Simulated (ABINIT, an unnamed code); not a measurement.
## Tb: heat capacity C_V against temperature, fitted and tested on a withheld row

This is not the structure that Tb takes at ambient pressure and room temperature (hexagonal, No. 194); it is a model or a phase of other conditions.

System: Tb, 1 Tb in the cell, space group Fm-3m. Cell as run: a = 3.483, b = 3.483, c = 3.483 Å, angles 60.0, 60.0, 60.0°, 1 atoms.

Method: DFT PBEsol, scalar-relativistic, plane waves, PseudoDojo norm-conserving, 4f in core pseudopotentials (the lanthanide files made for PBE) (ABINIT 10.8.3). Settings shared by all rows: cutoff 21 Ha, 12×12×12 k-mesh, nonlocal form spherical harmonics, Gaussian occupations, smearing width 0.01 Ha, 4×4×4 q-mesh, DOS mesh 16×16×16. The files freeze the 4f shell of Tb into the core, so its moment is left out. The base run prints -0.61 GPa, mostly the error of a finite basis; the relaxation, with a smoothed and higher cutoff, had brought the cell to rest. λ is 0.49 by tetrahedra on the dense mesh and 0.59 by the unnamed code's sums without a broadening; neither is converged in the meshes. These are harmonic frequencies at zero temperature: anharmonic shifts and linewidths and thermal expansion are left out. Spin-orbit coupling is left out, which can matter for the heavy elements here. The 4f electrons are frozen in the core as for a trivalent ion, in files made for PBE, so their moments and any magnetic order are left out. The cutoff lies under the value recommended for these files.

Harmonic thermodynamic functions per atom, summed over the density of states scaled to three modes an atom; melting is ignored.

The table, with one value held back:

```csv
temperature (K),heat capacity C_V (J/mol-atom/K)
0,0.00
50,16.59
100,22.37
200,?
300,24.64
400,24.77
500,24.83
600,24.87
700,24.89
800,24.90
900,24.91
1000,24.92
```

What heat capacity C_V should the row at temperature = 200 K hold? Fit a suitable law to the other rows.

**Law.** At high temperature the harmonic heat capacity approaches 3R as C_V = 3R (1 − Θ²/20T² + b/T⁴), a parabola in 1/T², with Θ the second-moment Debye temperature. Only rows above 0.85 × 3R are used. In symbols, C_V = c0 + c1 w + c2 w², w = 10⁴/T², with heat capacity C_V in J/mol-atom/K.

**Fit.** Least squares on 9 rows gives c0 = 24.9451, c1 = -2.786 and c2 = 0.21085.

```csv
temperature (K),w,computed,fit,computed − fit
100,1,22.37,22.370,0.000
300,0.11111,24.64,24.638,0.002
400,0.0625,24.77,24.772,-0.002
500,0.04,24.83,24.834,-0.004
600,0.027778,24.87,24.868,0.002
700,0.020408,24.89,24.888,0.002
800,0.015625,24.90,24.902,-0.002
900,0.012346,24.91,24.911,-0.001
1000,0.01,24.92,24.917,0.003
```

The intercept, 24.95, stands against 3R = 24.94 J/(mol K). From the linear term, Θ = √(−20 × 10⁴ c1 / c0) = 149 K.

**Prediction.** At temperature = 200 K, w = 0.25, so the law predicts 24.262 J/mol-atom/K. The computed value is 24.26 J/mol-atom/K, within one unit of its last digit of the prediction. The row lies between fitted rows, so this is an interpolation. The miss is of the size of the rounding of the printed values.

Measured cost of this study's runs, whether or not they are used above (ABINIT, PBEsol, Tb, 1 atom, k-mesh 12×12×12, cutoff 21 Ha), on shared hosts:

| run | q-mesh | hardware | wall time |
| --- | --- | --- | --- |
| single point | – | 4 MPI ranks of AMD EPYC 7R13 (Zen 3) | 9.8 s |
| phonons by linear response | 4×4×4 | 4 MPI ranks of AMD EPYC 7R13 (Zen 3) | 23 min |
| phonon density of states | 4×4×4 | 1 thread of AMD EPYC 7R13 (Zen 3) | 0.99 s |

Each time is that of one step. Some steps read the files of earlier runs, which need not all be listed here.

[Host names and launcher messages were left out of these logs when they were recorded.]

[Logs are printed without paths, hosts, clocks, repeated set-up lines and the standing remarks that a program may print on its own settings, such as how far it seeks lower states.]

[Hosts, paths, dates, database ids (printed as entryN), source tags and the programs' standing remarks are cut or masked in the printed files.]
